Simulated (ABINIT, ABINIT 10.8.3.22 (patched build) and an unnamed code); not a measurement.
## CsBH4 (F-43m): one GW calculation in two programs

Wanted: a cross-check of GW on CsBH4 (F-43m) between programs and kinds of potentials.

Program: ABINIT 10.8.3.22 (patched build) and the unnamed code. Level of theory: LDA and many-body steps on it, plane waves. Results are calculated unless marked as measured.

## (1) The structure

Symmetry: F-43m, No. 216, cubic system. Conventional cell: a = 7.332 Å, b = 7.332 Å, c = 7.332 Å, α = 90.00°, β = 90.00°, γ = 90.00°. Nearest to Cs lie 12 H at 3.12 Å and 6 B at 3.67 Å. Nearest to B lie 4 H at 1.23 Å and 6 Cs at 3.67 Å. H has 1 B at 1.23 Å and 3 H at 2.00 Å and 3 Cs at 3.12 Å nearest. Farther neighbours are not listed.

The cell and positions are those that the Materials Project relaxed with its own functionals (PBE, PBE+U or r2SCAN), kept fixed. Spin-orbit coupling is left out unless a step names it.

## (2) Empty states on the mesh, 2×2×2 mesh, 184 bands

This step: ABINIT 10.8.3.22 (patched build); DFT, LDA, plane waves, norm-conserving pseudopotentials.

The sums over transitions need many empty states on a uniform mesh; this step solves for them.

File run.abi:

```
acell 3*1.0 Angstrom
rprim 
  0.000000000000 3.665985860000 3.665985860000
  3.665985860000 0.000000000000 3.665985860000
  3.665985860000 3.665985860000 0.000000000000
ntypat 3
znucl 55 5 1
natom 6
typat 1 2 3 3 3 3
xred 
  0.000000000000 0.000000000000 0.000000000000
  0.500000000000 0.500000000000 0.500000000000
  0.596621622500 0.596621622500 0.596621622500
  0.210135132500 0.596621622500 0.596621622500
  0.596621622500 0.596621622500 0.210135132500
  0.596621622500 0.210135132500 0.596621622500
pp_dirpath "pseudos"
pseudos "Cs.upf, B.upf, H.upf"
ecut 34
ngkpt 2 2 2
nshiftk 1
shiftk 0 0 0
kptopt 1
chksymbreak 0
iscf -2
irdden 1
istwfk *1
nband 184
nbdbuf 16
tolwfr 1e-09
nstep 60
prtvol 0
indata_prefix "in"
outdata_prefix "out"
tmpdata_prefix "tmp"
```

Launch:

```sh
$ abinit run.abi > log
```

Numbers of over 12 decimals in the logs are rounded to 6 here.

What it wrote:

```text
.Version 10.8.3.22 of ABINIT. v10.8.2 released Aug 2026.

 Symmetries : space group F-4 3 m (#216); Bravais cF (face-center cubic)
[... echo of the input left out ...]
== DATASET  1 ==================================================================
-   mpi_nproc: 1, omp_nthreads: -1 (-1 if OMP is not activated)

--- !DatasetInfo
iteration_state: {dtset: 1, }
dimensions: {natom: 6, nkpt: 3, mband: 184, nsppol: 1, nspinor: 1, nspden: 1, mpw: 6346, }
cutoff_energies: {ecut:  34.0, pawecutdg:  -1.0, }
[...]
2.60238    2.68598    2.70748    2.70748    2.70748    2.70832    2.70832    2.73209
   2.93248    2.93251    2.93261    2.93726    2.93730    3.00299    3.00311    3.00594
 prteigrs : prtvol=0 or 1, do not print more k-points.

== END DATASET(S) ==============================================================
================================================================================

 -outvars: echo values of variables after computation  --------
            nband         184
             nkpt           3
          spgroup         216
 [... the other variables as echoed above ...]

 Calculation completed.
```

Wall time 2 min (1 MPI rank of Arm Neoverse V2, shared host); peak memory 0.15 GiB.

This step gave:

```yaml
gap: 5.297 eV
k_of_the_valence_top: 0.5, 0.5, 0
k_of_the_conduction_bottom: 0.5, 0.5, 0
least_direct_gap: 5.297 eV
k_points_computed: 3
lowest_point_of_the_top_converged_band_above_the_valence_top: 72.7306 eV
```

On this mesh the gap is 5.297 eV.

The density comes from a self-consistent run that is not shown.

## (3) Screening, 2×2×2 mesh, 73 bands, screening to 114.3 eV

The RPA dielectric matrix is built and inverted for each q.

This step: RPA screening on LDA, plane waves, norm-conserving pseudopotentials.

run.abi, as its differences from that of step 2:

```diff
@@ -24,10 +24,11 @@
 chksymbreak 0
-iscf -2
-irdden 1
 istwfk *1
-nband 184
-nbdbuf 16
-tolwfr 1e-09
-nstep 60
-prtvol 0
+occopt 1
+irdwfk 1
+optdriver 3
+nband 73
+ecuteps 4.2
+inclvkb 2
+awtr 1
+symchi 1
 indata_prefix "in"
```

Launch:

```sh
$ abinit run.abi > log
```

What it wrote:

```text
.Version 10.8.3.22 of ABINIT. v10.8.2 released Aug 2026.

 Symmetries : space group F-4 3 m (#216); Bravais cF (face-center cubic)
[... echo of the input left out ...]
== DATASET  1 ==================================================================
-   mpi_nproc: 1, omp_nthreads: -1 (-1 if OMP is not activated)

--- !DatasetInfo
iteration_state: {dtset: 1, }
dimensions: {natom: 6, nkpt: 3, mband: 73, nsppol: 1, nspinor: 1, nspden: 1, mpw: 6346, }
cutoff_energies: {ecut:  34.0, pawecutdg:  -1.0, }
electrons: {nelect:   1.60000000E+01, charge:   0.00000000E+00, occopt:   1.00000000E+00, tsmear:   1.00000000E-02, }

 SCREENING: Calculation of the susceptibility and dielectric matrices

 Based on a program developped by R.W. Godby, V. Olevano, G. Onida, and L. Reining.
 Incorporated in ABINIT by V. Olevano, G.-M. Rignanese, and M. Torrent.
.Using double precision arithmetic ; gwpc =  8

[... cell and pseudopotentials left out ...]
--------------------------------------------------------------------------------

 ==== K-mesh for the wavefunctions ====
 Number of points in the irreducible wedge :     3
[... list of points left out ...]
 Together with 24 symmetry operations and time-reversal symmetry
 yields     8 points in the full Brillouin Zone.

 ==== Q-mesh for the screening function ====
 Number of points in the irreducible wedge :     3
[... list of points left out ...]
 Together with 24 symmetry operations and time-reversal symmetry
 yields     8 points in the full Brillouin Zone.

 setmesh: FFT mesh size selected  =    36x   36x   36
          total number of points  =        46656

 vcoul_init : cutoff-mode = AUXILIARY_FUNCTION
 q-points for optical limit:   1
     1)      0.000010    0.000020    0.000030

- screening: taking advantage of time-reversal symmetry
- Maximum band index for partially occupied states nbvw = 8
- Remaining bands to be divided among processors   nbcw = 65
- Number of bands treated by each node ~65

 Number of electrons calculated from density =   16.0000; Expected =   16.0000
 average of density, n =  0.024061
 r_s =    2.1488
 omega_plasma =   14.9629 [eV]

 calculating chi0 at frequencies [eV] :
  1    0.000000E+00    0.000000E+00
  2    0.000000E+00    1.496291E+01

--------------------------------------------------------------------------------
  q-point number  1        q = ( 0.000000, 0.000000, 0.000000) [r.l.u.]
--------------------------------------------------------------------------------
[... chi0 elements left out ...]
 For q-point:  0.000010 0.000020 0.000030
  dielectric constant =   2.3483
  dielectric constant without local fields =   2.7419

  Average fulfillment of the sum rule on Im[epsilon] for q-point    1 :     71.58  [%]
[... wings left out ...]
  q-point number  2        q = ( 0.500000, 0.000000, 0.000000) [r.l.u.]
--------------------------------------------------------------------------------
[... chi0 elements left out ...]
  Average fulfillment of the sum rule on Im[epsilon] for q-point    2 :     81.67  [%]

 [... 1 further q-points ...]
```

The job ended after 9.8 s (1 MPI rank; peak memory 0.32 GiB).

Numbers from this step:

| Property | Result |
| --- | --- |
| ε∞ with local fields, on this mesh, along the program's q direction | 2.348 |
| the same without local fields | 2.742 |
| plasma frequency | 14.96 eV |
| plane waves in the screening matrix | 283 |

Local fields lower ε∞ by 14 %. On a Γ-centred mesh this coarse the value itself is usually too large, while a short band sum pulls it down.

## (4) ABINIT, norm-conserving, Godby-Needs plasmon pole

The self-energy is evaluated for the states that the input lists, and the levels follow from it, in one-shot runs by the linearised quasiparticle equation.

This step: G0W0 on LDA, plane waves, norm-conserving pseudopotentials.

run.abi, as its differences from that of step 3:

```diff
@@ -27,8 +27,17 @@
 irdwfk 1
-optdriver 3
+optdriver 4
 nband 73
+gwcalctyp 0
+ecutsigx 34
+symsigma 1
+nkptgw 2
+kptgw 
+  0.5000000000 0.5000000000 0.0000000000
+  0.0000000000 0.0000000000 0.0000000000
+bdgw 
+  7 10
+  6 12
 ecuteps 4.2
-inclvkb 2
-awtr 1
-symchi 1
+irdscr 1
+ppmodel 1
 indata_prefix "in"
```

Launch:

```sh
$ abinit run.abi > log
```

What it wrote:

```text
.Version 10.8.3.22 of ABINIT. v10.8.2 released Aug 2026.

 Symmetries : space group F-4 3 m (#216); Bravais cF (face-center cubic)
[... echo of the input left out ...]
== DATASET  1 ==================================================================
-   mpi_nproc: 1, omp_nthreads: -1 (-1 if OMP is not activated)

--- !DatasetInfo
iteration_state: {dtset: 1, }
dimensions: {natom: 6, nkpt: 3, mband: 73, nsppol: 1, nspinor: 1, nspden: 1, mpw: 6346, }
cutoff_energies: {ecut:  34.0, pawecutdg:  -1.0, }
electrons: {nelect:   1.60000000E+01, charge:   0.00000000E+00, occopt:   1.00000000E+00, tsmear:   1.00000000E-02, }

 SIGMA: Calculation of the GW corrections

 Based on a program developped by R.W. Godby, V. Olevano, G. Onida, and L. Reining.
 Incorporated in ABINIT by V. Olevano, G.-M. Rignanese, and M. Torrent.
.Using double precision arithmetic ; gwpc =  8

[... cell and pseudopotentials left out ...]
--------------------------------------------------------------------------------

 ==== K-mesh for the wavefunctions ====
 Number of points in the irreducible wedge :     3
[... list of points left out ...]
 Together with 24 symmetry operations and time-reversal symmetry
 yields     8 points in the full Brillouin Zone.

 ==== Q-mesh for screening function ====
 Number of points in the irreducible wedge :     3
[... list of points left out ...]
 Together with 24 symmetry operations and time-reversal symmetry
 yields     8 points in the full Brillouin Zone.

 vcoul_init : cutoff-mode = AUXILIARY_FUNCTION
 q-points for optical limit:   1
     1)      0.000010    0.000020    0.000030
 setmesh: FFT mesh size selected  =    54x   54x   54
          total number of points  =       157464

 Number of electrons calculated from density =   16.0000; Expected =   16.0000
 average of density, n =  0.024061
 r_s =    2.1488
 omega_plasma =   14.9629 [eV]

 === KS Band Gaps ===
  >>>> For spin  1
   Minimum direct gap =   5.2971 [eV], located at k-point      :   0.5000  0.5000  0.0000
   Fundamental gap    =   5.2971 [eV], Top of valence bands at :   0.5000  0.5000  0.0000
                                       Bottom of conduction at :   0.5000  0.5000  0.0000
 SIGMA fundamental parameters:
 PLASMON POLE MODEL  1
 number of plane-waves for SigmaX                 6231
 number of plane-waves for SigmaC and W            283
 number of plane-waves for wavefunctions          6231
 number of bands                                    73
 number of independent spin polarizations            1
 number of spinorial components                      1
 number of k-points in IBZ                           3
 number of q-points in IBZ                           3
 number of symmetry operations                      24
 number of k-points in BZ                            8
 number of q-points in BZ                            8
 number of frequencies for dSigma/dE                 9
 frequency step for dSigma/dE [eV]                0.25
 number of omega for Sigma on real axis              0
 max omega for Sigma on real axis  [eV]           0.00
 zcut for avoiding poles [eV]                     0.10

 EPSILON^-1 parameters (SCR file):
 dimension of the eps^-1 matrix on file            283
 dimension of the eps^-1 matrix used               283
 number of plane-waves for wavefunctions          6231
 number of bands                                    73
 number of q-points in IBZ                           3
 number of frequencies                               2
 number of real frequencies                          1
 number of imag frequencies                          1

 matrix elements of self-energy operator (all in [eV])

 Perturbative Calculation

--- !SelfEnergy_ee
iteration_state: {dtset: 1, }
kpoint     : [   0.500,    0.500,    0.000, ]
spin       : 1
KS_gap     :    5.297
QP_gap     :    7.998
Delta_QP_KS:    2.700
data: !SigmaeeData |
     Band     E0 <VxcDFT>   SigX SigC(E0)      Z dSigC/dE  Sig(E)    E-E0       E
        7  -1.916 -12.132 -15.856   2.153   0.810  -0.234 -13.405  -1.273  -3.190
        8  -1.916 -12.132 -15.856   2.153   0.810  -0.234 -13.405  -1.273  -3.190
        9   3.381  -6.841  -2.774  -2.426   0.870  -0.150  -5.414   1.427   4.808
       10   5.981  -7.806  -3.071  -2.757   0.861  -0.162  -6.104   1.702   7.683

--- !SelfEnergy_ee
iteration_state: {dtset: 1, }
kpoint     : [   0.000,    0.000,    0.000, ]
spin       : 1
KS_gap     :    5.702
QP_gap     :    8.466
Delta_QP_KS:    2.764
data: !SigmaeeData |
     Band     E0 <VxcDFT>   SigX SigC(E0)      Z dSigC/dE  Sig(E)    E-E0       E
        6  -1.942 -12.060 -15.855   2.199   0.809  -0.236 -13.351  -1.291  -3.233
        7  -1.942 -12.060 -15.855   2.199   0.809  -0.236 -13.351  -1.291  -3.233
        8  -1.942 -12.060 -15.855   2.199   0.809  -0.236 -13.351  -1.291  -3.233
        9   3.759  -7.386  -3.113  -2.564   0.862  -0.160  -5.913   1.473   5.232
       10   4.778  -7.622  -3.174  -2.542   0.864  -0.157  -5.974   1.648   6.426
       11   4.778  -7.622  -3.174  -2.542   0.864  -0.157  -5.974   1.648   6.426
       12   4.778  -7.622  -3.174  -2.542   0.864  -0.157  -5.974   1.648   6.426

== END DATASET(S) ==============================================================
================================================================================

 -outvars: echo values of variables after computation  --------
           etotal      0.0000000000E+00
            nband          73
             nkpt           3
          spgroup         216
 [... the other variables as echoed above ...]

 Calculation completed.
```

Elapsed: 12 s, on 1 MPI rank; peak memory 0.28 GiB.

This step gave:

* G0W0 gap on the points computed: 7.998 eV
* starting gap on the mesh: 5.297 eV
* k of the valence top: 0.5, 0.5, 0
* k of the conduction bottom: 0.5, 0.5, 0
* Z at the valence top: 0.81
* Z at the conduction bottom: 0.87
* least direct G0W0 gap on the computed points: 7.998 eV

The gap on the mesh goes from 5.30 eV to 8.00 eV, a correction of +2.70 eV.

## (5) Screening, 2×2×2 mesh, 73 bands, screening to 114.3 eV

This step: RPA screening on LDA, plane waves, norm-conserving pseudopotentials.

run.abi, as its differences from that of step 4:

```diff
@@ -27,17 +27,14 @@
 irdwfk 1
-optdriver 4
+optdriver 3
 nband 73
-gwcalctyp 0
-ecutsigx 34
-symsigma 1
-nkptgw 2
-kptgw 
-  0.5000000000 0.5000000000 0.0000000000
-  0.0000000000 0.0000000000 0.0000000000
-bdgw 
-  7 10
-  6 12
 ecuteps 4.2
-irdscr 1
-ppmodel 1
+inclvkb 2
+awtr 1
+symchi 1
+gwcalctyp 2
+nfreqre 16
+freqremax 40 eV
+nfreqim 8
+spmeth 1
+nomegasf 120
 indata_prefix "in"
```

Launch:

```sh
$ abinit run.abi > log
```

What it wrote:

```text
.Version 10.8.3.22 of ABINIT. v10.8.2 released Aug 2026.

 Symmetries : space group F-4 3 m (#216); Bravais cF (face-center cubic)
[... echo of the input left out ...]
== DATASET  1 ==================================================================
-   mpi_nproc: 1, omp_nthreads: -1 (-1 if OMP is not activated)

--- !DatasetInfo
iteration_state: {dtset: 1, }
dimensions: {natom: 6, nkpt: 3, mband: 73, nsppol: 1, nspinor: 1, nspden: 1, mpw: 6346, }
cutoff_energies: {ecut:  34.0, pawecutdg:  -1.0, }
electrons: {nelect:   1.60000000E+01, charge:   0.00000000E+00, occopt:   1.00000000E+00, tsmear:   1.00000000E-02, }

 SCREENING: Calculation of the susceptibility and dielectric matrices

 Based on a program developped by R.W. Godby, V. Olevano, G. Onida, and L. Reining.
 Incorporated in ABINIT by V. Olevano, G.-M. Rignanese, and M. Torrent.
.Using double precision arithmetic ; gwpc =  8

[... cell and pseudopotentials left out ...]
--------------------------------------------------------------------------------

 ==== K-mesh for the wavefunctions ====
 Number of points in the irreducible wedge :     3
[... list of points left out ...]
 Together with 24 symmetry operations and time-reversal symmetry
 yields     8 points in the full Brillouin Zone.

 ==== Q-mesh for the screening function ====
 Number of points in the irreducible wedge :     3
[... list of points left out ...]
 Together with 24 symmetry operations and time-reversal symmetry
 yields     8 points in the full Brillouin Zone.

 setmesh: FFT mesh size selected  =    36x   36x   36
          total number of points  =        46656

 vcoul_init : cutoff-mode = AUXILIARY_FUNCTION
 q-points for optical limit:   1
     1)      0.000010    0.000020    0.000030

- screening: taking advantage of time-reversal symmetry
- Maximum band index for partially occupied states nbvw = 8
- Remaining bands to be divided among processors   nbcw = 65
- Number of bands treated by each node ~65

 Number of electrons calculated from density =   16.0000; Expected =   16.0000
 average of density, n =  0.024061
 r_s =    2.1488
 omega_plasma =   14.9629 [eV]

 calculating chi0 at frequencies [eV] :
  1    0.000000E+00    0.000000E+00
  2    2.666667E+00    0.000000E+00
  3    5.333333E+00    0.000000E+00
[...]
23    0.000000E+00    3.810793E+01
 24    0.000000E+00    5.365638E+01

--------------------------------------------------------------------------------
  q-point number  1        q = ( 0.000000, 0.000000, 0.000000) [r.l.u.]
--------------------------------------------------------------------------------
[... chi0 elements left out ...]
  [... further frequencies ...]

 No. of calculated frequencies >  15, stop printing
 For q-point:  0.000010 0.000020 0.000030
  dielectric constant =   2.3494
  dielectric constant without local fields =   2.7434

  Average fulfillment of the sum rule on Im[epsilon] for q-point    1 :     71.58  [%]
[... wings left out ...]
  q-point number  2        q = ( 0.500000, 0.000000, 0.000000) [r.l.u.]
--------------------------------------------------------------------------------
[... chi0 elements left out ...]
  [... further frequencies ...]

 No. of calculated frequencies >  15, stop printing
  Average fulfillment of the sum rule on Im[epsilon] for q-point    2 :     81.67  [%]

 [... 1 further q-points ...]
```

Run time: 13 s. Hardware: 1 MPI rank; peak memory 0.48 GiB.

Numbers from this step:

```
ε∞ with local fields, on this mesh, along the program's q direction : 2.349
the same without local fields                                       : 2.743
plasma frequency                                                    : 14.96 eV
plane waves in the screening matrix                                 : 283
```

(Continued in part 2 of 2.)

[Paths, hosts, dates, memory and timing lines, banners, echoed tables and standing remarks are left out of the program output.]

[Logs are printed without paths, hosts, clocks, repeated set-up lines and the standing remarks that a program may print on its own settings, such as how far it seeks lower states.]

[Runs of the session that timed out or met a known fault of the program may be left out.]

[Hosts, paths, dates, database ids (printed as entryN), source tags and the programs' standing remarks are cut or masked in the printed files.]

[G0W0 gaps are taken among the corrected bands and points alone; a level outside them can change the order at an edge.]

[Where the unnamed code stands beside ABINIT at settings called matched, ABINIT's density can come from a denser mesh and the files from another edition; pairs whose starting gaps differed by over 0.03 eV were left out, so agreement reads better than it is.]
